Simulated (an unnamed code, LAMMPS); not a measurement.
## Liquid 59SiO2-14Al2O3-3FeO-5MgO-14CaO-3Na2O-3K2O (mol %) at 1700 K (113 atoms): a reference run and its variants

Density of this cell: 2.52 g/cm³. The cell holds 113 atoms: 22 Si, 10 Al, 1 Fe, 2 Mg, 5 Ca, 2 Na, 2 K and 69 O. Cell: a = 11.686 Å, b = 11.686 Å, c = 11.686 Å, α = 90.0°, β = 90.0°, γ = 90.0°. 113 atoms (22 Si, 10 Al, 1 Fe, 2 Mg, 5 Ca, 2 Na, 2 K, 69 O) placed at random at 2.56 g/cm³, melted at 3000 K for 20 ps at fixed volume with the Buckingham and Coulomb pair potential of Guillot and Sator (Geochim. Cosmochim. Acta 71, 1249 (2007)) with the boron terms of Wang et al. (J. Non-Cryst. Solids 498, 294 (2018)). Snapshot at the end of a hold of 10 ps at 1700 K and zero pressure.

Geometry: as built.

Reference run: Kohn-Sham DFT, PBE, PAW (set soft_2), plane waves (unnamed code), cutoff 420 eV, Γ point, fermi-dirac smearing of 0.05 eV, spin polarised, started with a moment on one atom, ending at -4.0 μB in the cell.

```
r.m.s. force component                           : 1.886 eV/Å
pressure                                         : 0.3222 GPa
gap (highest filled to lowest empty level) : 0.4841 eV
SCF cycles                                       : 29
time                                             : 57 s on 8 threads of Arm Neoverse V2, shared host
```

In doubt: on Fe and Co compounds r2SCAN can change the orbital order between nearby geometries, unless the shell is half filled (in some of the runs), which bears on forces and vibrations.

**Question.** The same geometry is run again with each of these changes. How far do the results move, and how long does each run take?
- support functions low
- cutoff 600 eV
- own harder PAW set (930 eV)
- functional r2SCAN (500 eV)
- functional LDA
- functional RPBE
- scf.occupations.width = 0.005

Each row is set against the plane-wave reference (Kohn-Sham DFT, PBE, PAW (set soft_2), plane waves; r.m.s. force component 1.89 eV/Å). Energies are set beside the reference only for runs with its functional, potentials and electron count. The program adds a Pulay correction for the finite basis to its stress, so pressure follows the cutoff otherwise than in a code without one. Times are for 8 threads of Arm Neoverse V2, shared host. The reference's time includes ELF and grids, which some other runs skip.

```
                          run  Δ force, r.m.s. (meV/Å)  share of r.m.s. force (%)  Δ energy (meV/atom)  Δ pressure (GPa)  Δ gap (eV)  cycles     time  host memory (GiB)  moment (μB)
                    reference                        -                          -                    -                 -           -      29     57 s                3.9         -4.0
        support functions low                    0.868                      0.046                -4.45            -0.003      3.0e-4      39  7.2 min                5.8         -4.0
                cutoff 600 eV                     0.69                     0.0366                -3.38            5.0e-4      3.0e-4      30     91 s                6.3         -4.0
  own harder PAW set (930 eV)                     7.77                      0.412                    -           -0.0268      0.0018      30  4.7 min                 13         -4.0
   functional r2SCAN (500 eV)                      172                       9.13                    -             -4.27       0.264      28  3.3 min                7.1         -4.0
               functional LDA                      181                       9.57                    -             -6.54           -      23     46 s                3.8         -4.0
              functional RPBE                     71.5                       3.79                    -              2.96       0.007      29     54 s                4.0         -4.0
scf.occupations.width = 0.005                     3.08                      0.163               0.0119           -0.0017      -0.012      36     67 s                3.9         -4.0
```

Among the changes of functional, dispersion, potentials or spin set against this reference that can be judged, functional LDA moves the forces most, by 181 meV/Å r.m.s. (9.6 %). Left aside, for changing more than the model or being in doubt: functional r2SCAN (500 eV) (172 meV/Å). Among numerical settings the force difference runs from 0.69 meV/Å (cutoff 600 eV) to 3.1 meV/Å (scf.occupations.width = 0.005). At 113 atoms the run with support functions low takes roughly 7.5 times the time of plane waves (whose run also made extra analyses, so the like-for-like ratio is larger), in 39 SCF cycles against 29. Differences between support functions and plane waves include what basis error the plane-wave run still has. In the spin-polarised runs the search for a state of lower energy was switched off. The run was spin polarised, started with a moment on one atom, ending at -4.0 μB in the cell; that starting order needn't be the real material's, and it bears on forces, charges and levels. Without a Hubbard term or exact exchange, open shells on Fe are likely too delocalised.

[Logs are printed without paths, hosts, clocks, repeated set-up lines and the standing remarks that a program may print on its own settings, such as how far it seeks lower states.]

[Hosts, paths, dates, database ids (printed as entryN), source tags and the programs' standing remarks are cut or masked in the printed files.]
